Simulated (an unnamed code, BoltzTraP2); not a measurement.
## Carriers in InP

Wanted: the gap, valleys, effective masses and constant-relaxation-time transport of InP.

Program: the unnamed code. Level of theory: DFT LDA, scalar-relativistic, plane waves, PAW; PAW set soft_1. Results are calculated unless marked as measured.

The database entry behind the starting cell differs from later determinations by our own check (0.1 to 0.3 % short, probably kX units), so it need not match the best structure at ambient conditions.

**1. Starting point**

It takes space group F-43m (No. 216, cubic). The conventional cell has a = 5.861 Å, b = 5.861 Å, c = 5.861 Å, α = 90.00°, β = 90.00°, γ = 90.00°. In has 4 P at 2.54 Å nearest. P has 4 In at 2.54 Å nearest. Farther neighbours are not listed.

**2. A first look on a coarse mesh**

A coarse mesh with broad smearing shows cheaply whether there is a gap and how far the cell is from rest. The later settings follow from it.

Input file input.yaml:

```yaml
crystal:
  lattice:
    - [0.0, 2.9305, 2.9305]
    - [2.9305, 0.0, 2.9305]
    - [2.9305, 2.9305, 0.0]
  atoms:
    - { symbol: In, position: [0.0, 0.0, 0.0] }
    - { symbol: P, position: [0.75, 0.75, 0.75] }
kpoints:
  mp_grid: { grid: [6, 6, 6] }
hamiltonian:
  xc: lda
  pseudopotentials: { kind: paw, paw: { folder: soft_1 }, xc_functional: pbe }
scf:
  occupations: { method: gaussian, width: 0.05 }
output:
  forces: true
  stress: true
  eigenvalues: true
```

Launch:

```bash
dft run input.yaml --threads 4 --pin off --max-ram 9216MiB --backend cpu --events-out ev --progress --plain --runs-dir out
```

Numbers of over 12 decimals in the logs are rounded to 6 here.

Output:

```text
Engine: dft, aarch64-unknown-linux-gnu
Pseudopotentials: kind: paw
Pseudopotential: In, paw, valence charge 13, recommended cutoff 420 eV (normal), soft_1/In.paw
Pseudopotential: P, paw, valence charge 5, recommended cutoff 420 eV (normal), soft_1/P.paw
Functional definition: SPW92
  exchange = slater_x
  correlation = pw_c
Crystal: 2 atoms, lattice volume = 50.333 Å³
Basis set: ecut = 420 eV, 941 PW (Γ)
Bands: 13, of which v1, the nominal top of the filled ones, is band 9 counted from 1 (8 counted from 0)
Symmetry: 24 space group operations
Space group: F-43m (ITA 216), of the structure as read, at distance tolerance 3.7e-5 Å
k-points: 16 of 216 (time reversal used)
Non-local potential: In, projectors of the file, l = 0: 2, l = 1: 2, l = 2: 2, l = 3: 1
Non-local potential: P, projectors of the file, l = 0: 2, l = 1: 2, l = 2: 1
PAW form: soft (Blöchl's): semilocal exchange-correlation on the pseudo side does not see the compensation charge
PAW frozen core: In, regenerated for the run's functional, and the local potential with it (the file was generated under x = pbe(κ = 0.804, μ = 0.219515), c = pbe(β = 0.066725))
PAW frozen core: P, regenerated for the run's functional, and the local potential with it (the file was generated under x = pbe(κ = 0.804, μ = 0.219515), c = pbe(β = 0.066725))
PAW one-centre angular grid: In, 590 points (default); XC on 64 Gauss nodes
PAW one-centre angular grid: P, 110 points (default); XC on 64 Gauss nodes
Initial density: superposition of atomic densities (chi_scale 0.1, normalization cell, long waves kept (reshape's long-wave potential 0.00 eV rms))
Initial wavefunctions: pseudopotential atomic-orbital guess
Functional: x = slater, c = lda
SCF iter   1: F=—  HF=-6183.841788 eV  |F-HF|=—  |Δ(HF+E_count)|=         —  Δρ=3.24e-2  dr2=7.84e-1  ethr=3.10e-3  ⟨swp⟩=6.1  Hψ=1423  notcnv=0
preconditioner: auto → none  [insulator: Δε(μ)=0.809 eV  Ē_g=14.378 eV  σ=0.050 eV  W_gap=1.00  n_scr=14 (ndim 8)  ℏωp=22.2 eV  f_vac=0.000  D(μ)=0.00/eV (n_scr^D=0)  ε∞_Penn≈3.4]
SCF iter   2: F=—  HF=-6183.609216 eV  |F-HF|=—  |Δ(HF+E_count)|=   2.33e-1  Δρ=1.52e-2  dr2=9.19e-2  ethr=3.10e-3  ⟨swp⟩=3.4  Hψ=526  notcnv=0
SCF iter   3: F=—  HF=-6183.588930 eV  |F-HF|=—  |Δ(HF+E_count)|=   2.03e-2  Δρ=5.75e-3  dr2=1.24e-2  ethr=5.11e-4  ⟨swp⟩=2.8  Hψ=369  notcnv=0
SCF iter   4: F=—  HF=-6183.586263 eV  |F-HF|=—  |Δ(HF+E_count)|=   2.67e-3  Δρ=7.16e-4  dr2=1.23e-4  ethr=6.87e-5  ⟨swp⟩=3.0  Hψ=408  notcnv=0
SCF iter   5: F=—  HF=-6183.586235 eV  |F-HF|=—  |Δ(HF+E_count)|=   2.73e-5  Δρ=1.46e-4  dr2=5.86e-6  ethr=6.82e-7  ⟨swp⟩=2.0  Hψ=346  notcnv=0
SCF iter   6: F=—  HF=-6183.586231 eV  |F-HF|=—  |Δ(HF+E_count)|=   4.40e-6  Δρ=1.64e-5  dr2=9.65e-8  ethr=5.56e-10  ⟨swp⟩=6.5  Hψ=1279  notcnv=0
SCF iter   7: F=-6183.586231 eV  HF=-6183.586231 eV  |F-HF|=1.06e-9  |Δ(HF+E_count)|=   1.34e-9  Δρ=1.42e-6  dr2=1.41e-9  ethr=5.36e-10  ⟨swp⟩=3.1  Hψ=791  notcnv=0
SCF 1 converged in 7 iterations: F = -6183.586231 eV  dr2 = 1.41e-9
  greatest PAW one-centre occupation: 0.982 electrons in one spin orbital (limit 2), on the In atom at site 0 (counted from 0), in its partial waves of l = 2
SCF converged after 7 iterations
Free energy (F): -6183.586231 eV
Harris-Foulkes:  -6183.586231 eV  (|F-HF|=1.06e-9)
Internal energy: -6183.586231 eV  (E = F + TS)
E sigma→0 (E₀):  -6183.586231 eV
Fermi energy:    7.022768 eV
--- Per-component energies (eV) ---
  E_band       = -56.364406
  E_kinetic    = 288.588377
  E_local      = -1335.802172  (includes V_loc(G=0)·N_el)
  E_nonlocal   = 363.886850
  E_hartree    = 533.114405
  E_xc         = -213.847494
  E_vxc        = -151.409713  (∫ρ·V_xc dr)
  E_paw        = -4599.219879  (= ΣΔE_a)
  E_vpaw       = -287.857184  (= ΣTr[D̂ρ^β])
  E_aug_tail   = 0.000081  (compensation charges beyond the density's cutoff)
  E_ewald      = -1220.708286
  E_core_change = 0.401886  (= ΣΔE_core)
  E_smearing   = -0.000000  (= −TS)
  E_closure    = -0.000000  (closes the sum)
  Σ components = -6183.586231   (vs F -6183.586231, Δ=0.00e0)
--- Forces (eV/Å), atoms counted from 1 ---
  atom   1  In    -0.00000000     0.00000000    -0.00000000
  atom   2  P      0.00000000    -0.00000000    -0.00000000
  max |Σ_I F_I| component: 1.67e-16 eV/Å
--- Stress (GPa, compression-positive) ---
       -1.215788       0.000000      -0.000000
       -0.000000      -1.215788       0.000000
        0.000000       0.000000      -1.215788
  P = ⅓ Tr σ = -1.2158 GPa (-12.158 kbar)
--- Band table (eV; the first three rows and the last of 16) ---
  k-point 0: bands = [... 5 lower, -4.7765, 6.7819, 6.7819, 6.7819, 7.2580, 10.7346, 10.7346, 10.7346]
  k-point 1: bands = [... 5 lower, -4.4606, 4.5190, 6.4689, 6.4689, 8.4001, 11.1242, 11.1800, 11.1800]
  k-point 2: bands = [... 5 lower, -3.6414, 2.1225, 5.9882, 5.9882, 8.2403, 11.5299, 11.5299, 12.8738]
  k-point 15: bands = [... 5 lower, -2.2909, 1.0094, 3.9234, 3.9382, 9.9218, 10.2717, 13.4234, 13.6966]
```

Elapsed: 0.84 s, on 4 threads of Arm Neoverse N1, shared host; peak memory 0.26 GiB; 2.4 s of CPU time.

Numbers from this step:

```
free energy                         : -6183.5862 eV
pressure                            : -1.216 GPa
energy per atom                     : -3091.7931 eV
volume per atom                     : 25.17 Å³/atom
VBM k                               : 0, 0, 0
CBM k                               : 0, 0, 0
gap on the ground-state mesh        : 0.4761 eV
direct gap on the ground-state mesh : 0.4761 eV
```

The cell starts stretched (-1.2 GPa), and the mesh shows a gap of 0.48 eV.

**3. The cell as tabulated**

The cell keeps its given size, so that the results do not carry the functional's error in volume. Symmetry or small forces leave the ions in place.

input.yaml, the sections that differ from step 2:

```yaml
kpoints:
  mp_grid: { grid: [10, 10, 10] }
scf:
  occupations: { method: gaussian, width: 0.02 }
output:
  forces: true
  stress: true
  eigenvalues: true
  populations: true
# crystal, hamiltonian: as in step 2
```

Output:

```text
[...]
Crystal: 2 atoms, lattice volume = 50.333 Å³
Basis set: ecut = 420 eV, 941 PW (Γ)
Bands: 13, of which v1, the nominal top of the filled ones, is band 9 counted from 1 (8 counted from 0)
Symmetry: 24 space group operations
[...]
k-points: 47 of 1000 (time reversal used)
[...]
SCF iter   1: F=—  HF=-6183.851448 eV  |F-HF|=—  |Δ(HF+E_count)|=         —  Δρ=3.22e-2  dr2=7.72e-1  ethr=3.10e-3  ⟨swp⟩=6.3  Hψ=4234  notcnv=0
[...]
SCF iter   7: F=-6183.600913 eV  HF=-6183.600913 eV  |F-HF|=1.64e-9  |Δ(HF+E_count)|=   6.29e-9  Δρ=1.54e-6  dr2=1.97e-9  ethr=5.56e-10  ⟨swp⟩=6.9  Hψ=3010  notcnv=0
SCF 1 converged in 7 iterations: F = -6183.600913 eV  dr2 = 1.97e-9
[...]
SCF converged after 7 iterations
Free energy (F): -6183.600913 eV
[...]
Internal energy: -6183.600913 eV  (E = F + TS)
E sigma→0 (E₀):  -6183.600913 eV
Fermi energy:    7.014119 eV
[...]
--- Stress (GPa, compression-positive) ---
       -1.201192      -0.000000      -0.000000
        0.000000      -1.201192       0.000000
       -0.000000       0.000000      -1.201192
  P = ⅓ Tr σ = -1.2012 GPa (-12.012 kbar)
--- Band table (eV; the first three rows and the last of 47) ---
  k-point 0: bands = [... 5 lower, -4.7833, 6.7737, 6.7737, 6.7737, 7.2537, 10.7328, 10.7328, 10.7328]
  k-point 1: bands = [... 5 lower, -4.6675, 5.5411, 6.6459, 6.6459, 8.1027, 10.7918, 10.9224, 10.9224]
  k-point 2: bands = [... 5 lower, -4.3343, 3.9993, 6.3577, 6.3577, 8.4235, 11.3017, 11.3017, 11.4061]
  k-point 46: bands = [... 5 lower, -2.2867, 1.0311, 3.8258, 3.8497, 10.4357, 10.6875, 12.7695, 13.2067]
--- Löwdin populations: 2 sites ---
  site symbol       q [e]
     0     In     12.7259
     1      P      5.2263
  spilling = 0.002655 (of n_electrons = 18.000000)
```

The job ended after 1.9 s (4 threads; peak memory 0.31 GiB; 6.3 s of CPU time).

Numbers from this step:

```yaml
free_energy: -6183.6009 eV
pressure: -1.201 GPa
energy_per_atom: -3091.8005 eV
gap_on_the_ground_state_mesh: 0.4800 eV
direct_gap_on_the_ground_state_mesh: 0.4800 eV
```

Between step 2 and this run (k-mesh 10×10×10 and smearing width 0.02 eV) the value for the gap on the ground-state mesh moves from 0.476 eV to 0.480 eV.

**4. Band mesh and path**

Transport needs the bands over the whole zone. They are solved at fixed density on 20×20×20 points, with empty bands.

input.yaml, the sections that differ from step 3:

```yaml
kpoints:
  mp_grid: { grid: [10, 10, 10] }
  band_path:
    path:
      - [[0.0, 0.0, 0.0], [-0.5, -0.5, 0.0], [-0.375, -0.375, 0.25]]
      - [[-0.375, 0.0, 0.375], [0.0, 0.0, 0.0], [0.0, 0.0, 0.5], [-0.5, -0.25, 0.25], [-0.5, -0.5, 0.0]]
    npoints: 8
scf:
  occupations: { method: gaussian, width: 0.01 }
  n_extra_bands: 8
output:
  eigenvalues: true
  boltztrap: { nscf_kmesh: [20, 20, 20] }
checkpoint:
  read: start.run
  write: ck
  compress: false
  write_wavefunctions: false
  write_every: 100000
# crystal, hamiltonian: as in step 3
```

Output:

```text
[...]
Crystal: 2 atoms, lattice volume = 50.333 Å³
Basis set: ecut = 420 eV, 941 PW (Γ)
Bands: 17, of which v1, the nominal top of the filled ones, is band 9 counted from 1 (8 counted from 0)
Symmetry: 24 space group operations
[...]
k-points: 47 of 1000 (time reversal used)
[...]
Stability of the state it starts from, as read at its close in the unpolarized treatment: not read negative (Ritz values of 1 − χ₀K, real part plus size of imaginary part, from 0.99 to 1.1, by its mixing steps under the symmetry group of the SCF that read it)
[...]
iter 1 solved again at ethr=2.63e-6 eV; its pass at ethr=3.10e-3 eV (dr2=4.73e-4 eV) is discarded
SCF iter   1: F=—  HF=-6183.600912 eV  |F-HF|=—  |Δ(HF+E_count)|=         —  Δρ=4.13e-6  dr2=4.85e-9  ethr=2.63e-6  ⟨swp⟩=3.0  Hψ=7416  notcnv=0
eigensolver tolerance schedule: the retry pair's looser diagonalisation over-reported the residual by 97531.57 of it (diagonalisation noise at an unbounded share of the residual, at the tolerance the schedule requests for it); recorded, not acted on — ethr = c·dr2/N_el stays at c = 1.0e-1
[...]
SCF iter   2: F=—  HF=-6183.600913 eV  |F-HF|=—  |Δ(HF+E_count)|=   1.12e-6  Δρ=2.87e-6  dr2=2.92e-9  ethr=2.70e-11  ⟨swp⟩=6.6  Hψ=3469  notcnv=0
SCF iter   3: F=-6183.600913 eV  HF=-6183.600913 eV  |F-HF|=5.66e-10  |Δ(HF+E_count)|=   1.27e-9  Δρ=1.33e-6  dr2=6.06e-10  ethr=1.62e-11  ⟨swp⟩=1.0  Hψ=2019  notcnv=0
SCF 1 converged in 3 iterations: F = -6183.600913 eV  dr2 = 6.06e-10
[...]
NSCF: frozen V_eff on 50 k-points
[...]
SCF converged after 3 iterations
Free energy (F): -6183.600913 eV
[...]
Internal energy: -6183.600913 eV  (E = F + TS)
E sigma→0 (E₀):  -6183.600913 eV
Fermi energy:    7.013787 eV
[...]
--- Band table (eV; the first three rows and the last of 47) ---
  k-point 0: bands = [... 5 lower, -4.7833, 6.7737, 6.7737, 6.7737, 7.2537, 10.7328, 10.7328, 10.7328, ... 4 higher]
  k-point 1: bands = [... 5 lower, -4.6674, 5.5411, 6.6459, 6.6459, 8.1027, 10.7918, 10.9224, 10.9224, ... 4 higher]
  k-point 2: bands = [... 5 lower, -4.3343, 3.9993, 6.3577, 6.3577, 8.4235, 11.3017, 11.3017, 11.4061, ... 4 higher]
  k-point 46: bands = [... 5 lower, -2.2867, 1.0311, 3.8258, 3.8497, 10.4357, 10.6875, 12.7695, 13.2067, ... 4 higher]
```

It took 8.1 s on 4 threads; peak memory 0.33 GiB; 31 s of CPU time.

The electronic bands at the labelled points (eV, zero at the Fermi level of the run; v1 is the highest filled band, c1 the lowest empty one):

```csv
point,v3,v2,v1,c1,c2,c3,c4
Γ,-0.24,-0.24,-0.24,0.24,3.72,3.72,3.72
halfway,-3.67,-1.68,-1.68,2.08,2.74,6.02,6.02
X,-6.12,-2.60,-2.60,1.36,1.88,8.74,9.18
halfway,-6.08,-3.04,-2.50,1.64,2.50,7.97,8.34
U,-5.97,-3.61,-2.21,1.97,4.03,7.13,7.16
jump to K,-5.97,-3.61,-2.21,1.97,4.03,7.13,7.16
halfway,-4.12,-2.30,-0.82,2.44,4.29,4.64,4.83
Γ,-0.24,-0.24,-0.24,0.24,3.72,3.72,3.72
halfway,-3.77,-0.81,-0.81,1.37,4.43,4.43,4.92
L,-6.08,-1.23,-1.23,1.07,4.46,4.46,6.66
halfway,-5.89,-3.00,-1.91,2.79,3.80,5.52,6.84
W,-5.97,-3.24,-3.21,3.94,4.03,5.16,5.80
halfway,-6.04,-2.94,-2.94,2.30,2.73,7.27,7.33
X,-6.12,-2.60,-2.60,1.36,1.88,8.74,9.18
```

The electronic bands as a text plot (rows in eV, shown from -6.1 to 3.7 only):

```
    3.5 |++              +         +++++                +  ++
    3.1 |  ++                                          +    +
    2.7 |    +++++     ++   ++++                      +      +
    2.3 |    +++  +        +    +                    +       +++
    1.9 |  ++   ++ ++++ +++      ++                 +         + +
    1.5 |         ++++++           ++      ++     ++           ++
    1.1 | +                          +   ++  +++++
    0.6 |                               +
    0.2 |+                            ++
   -0.2 |*                         ******
   -0.6 | ***                    **  *   ***
   -1.0 | *                   ***  ***  *   ****
   -1.4 |    *              **   **             *****
   -1.8 |  ** **           *             **         ***
   -2.2 |       ***      **     *  **                  *
   -2.6 |    *     ******                  *         *  *     ***
   -3.0 |              **     ** **                   *  *****
   -3.5 |                ** **                         ***
   -3.9 |     **           *                *
   -4.3 |                       *
   -4.7 |       **                           **
   -5.1 |         *           **
   -5.5 |                   **                 *
   -5.9 |          *********                    *****************
         Γ           X  U|K            Γ         L        W     X
```

On this path the gap is direct, 0.48 eV, with the valence top at Γ and the conduction bottom at Γ.

**5. Effective masses**

The curvature is taken from levels at small steps around each extremum, in 13 directions and at two step lengths.

input.yaml, the sections that differ from step 4:

```yaml
kpoints:
  mp_grid: { grid: [10, 10, 10] }
output:
  eigenvalues: true
  eigenstates:
    kpoints:
      - [0.0, 0.0, 0.0]
      - [0.0, 0.003731228, 0.003731228]
      - [0.003731228, 0.0, 0.003731228]
      - [0.003731228, 0.003731228, 0.0]
      - [0.002638377, 0.002638377, 0.005276754]
      - [-0.002638377, 0.002638377, 0.0]
      - [0.002638377, 0.005276754, 0.002638377]
      - [-0.002638377, 0.0, 0.002638377]
      [... 151 more points cut here ...]
# crystal, hamiltonian, scf, checkpoint: as in step 4
```

Output:

```text
[...]
Crystal: 2 atoms, lattice volume = 50.333 Å³
Basis set: ecut = 420 eV, 941 PW (Γ)
Bands: 17, of which v1, the nominal top of the filled ones, is band 9 counted from 1 (8 counted from 0)
Symmetry: 24 space group operations
[...]
k-points: 47 of 1000 (time reversal used)
[...]
SCF iter   3: F=-6183.600913 eV  HF=-6183.600913 eV  |F-HF|=5.66e-10  |Δ(HF+E_count)|=   1.27e-9  Δρ=1.33e-6  dr2=6.06e-10  ethr=1.62e-11  ⟨swp⟩=1.0  Hψ=2019  notcnv=0
SCF 1 converged in 3 iterations: F = -6183.600913 eV  dr2 = 6.06e-10
[...]
SCF converged after 3 iterations
Free energy (F): -6183.600913 eV
[...]
Internal energy: -6183.600913 eV  (E = F + TS)
E sigma→0 (E₀):  -6183.600913 eV
Fermi energy:    7.013787 eV
[...]
--- Band table (eV; the first three rows and the last of 47) ---
  k-point 0: bands = [... 5 lower, -4.7833, 6.7737, 6.7737, 6.7737, 7.2537, 10.7328, 10.7328, 10.7328, ... 4 higher]
  k-point 1: bands = [... 5 lower, -4.6674, 5.5411, 6.6459, 6.6459, 8.1027, 10.7918, 10.9224, 10.9224, ... 4 higher]
  k-point 2: bands = [... 5 lower, -4.3343, 3.9993, 6.3577, 6.3577, 8.4235, 11.3017, 11.3017, 11.4061, ... 4 higher]
  k-point 46: bands = [... 5 lower, -2.2867, 1.0311, 3.8258, 3.8497, 10.4357, 10.6875, 12.7695, 13.2067, ... 4 higher]
```

Elapsed: 5.3 s, on 4 threads; peak memory 0.31 GiB; 20 s of CPU time.

This step gave:

```yaml
gap: 0.48 eV
least_direct_gap_at_the_extrema: 0.48 eV
```

Principal masses from central differences at 0.008 and 0.03 1/Å; none where several bands meet, where no mass tensor could be fitted or where the gap at the point is too small for a parabola. Band extrema:

```csv
band,point,k1,k2,k3,valleys in the zone,degeneracy,E - E_VBM (eV),direct gap there (eV),m1 (m_e),m2 (m_e),m3 (m_e),DOS mass of one valley (m_e),conductivity mass (m_e),non-parabolicity (1/eV)
conduction,Γ,0,0,0,1,1,0.48,0.48,0.0386,0.0386,0.0386,0.0386,0.0386,2.1
conduction,L,0,0,-0.5,4,1,1.306,2.296,0.132,0.132,2.15,0.335,0.192,-
valence,Γ,0,0,0,1,3,0,0.48,-,-,-,-,-,-
```

Cartesian directions of the cell. Directional masses, by row:

```csv
band,point,branch from the edge,offset from the edge (eV),m along 100 (m_e),m along 010 (m_e),m along 001 (m_e),m along 110 (m_e),m along 101 (m_e),m along 011 (m_e),m along 111 (m_e)
conduction,Γ,1,0,0.0386,0.0386,0.0386,0.0386,0.0386,0.0386,0.0386
conduction,L,1,0,0.192,0.192,0.192,0.353,0.132,0.132,0.147
valence,Γ,1,0,0.42,0.42,0.42,2.52,2.52,2.52,0.948
valence,Γ,2,0,0.42,0.42,0.42,0.417,0.417,0.417,0.948
valence,Γ,3,0,0.0384,0.0384,0.0384,0.0357,0.0357,0.0357,0.0349
```

Band alignment, in eV, zero at the valence-band maximum:

```csv
,energy (eV)
conduction Γ,0.48
conduction L,1.31
valence Γ,0.00
valence Γ,0.00
valence Γ,0.00
```

The refined gap is 0.480 eV, within a few meV of the value on the ground-state mesh. The valence top is threefold here, which spin–orbit coupling would split.

(Continued in part 2 of 2.)

[Launcher and loader lines and one remark on files are left out of these logs.]

[Logs are printed without paths, hosts, clocks, repeated set-up lines and the standing remarks that a program may print on its own settings, such as how far it seeks lower states.]

[Hosts, paths, dates, database ids (printed as entryN), source tags and the programs' standing remarks are cut or masked in the printed files.]
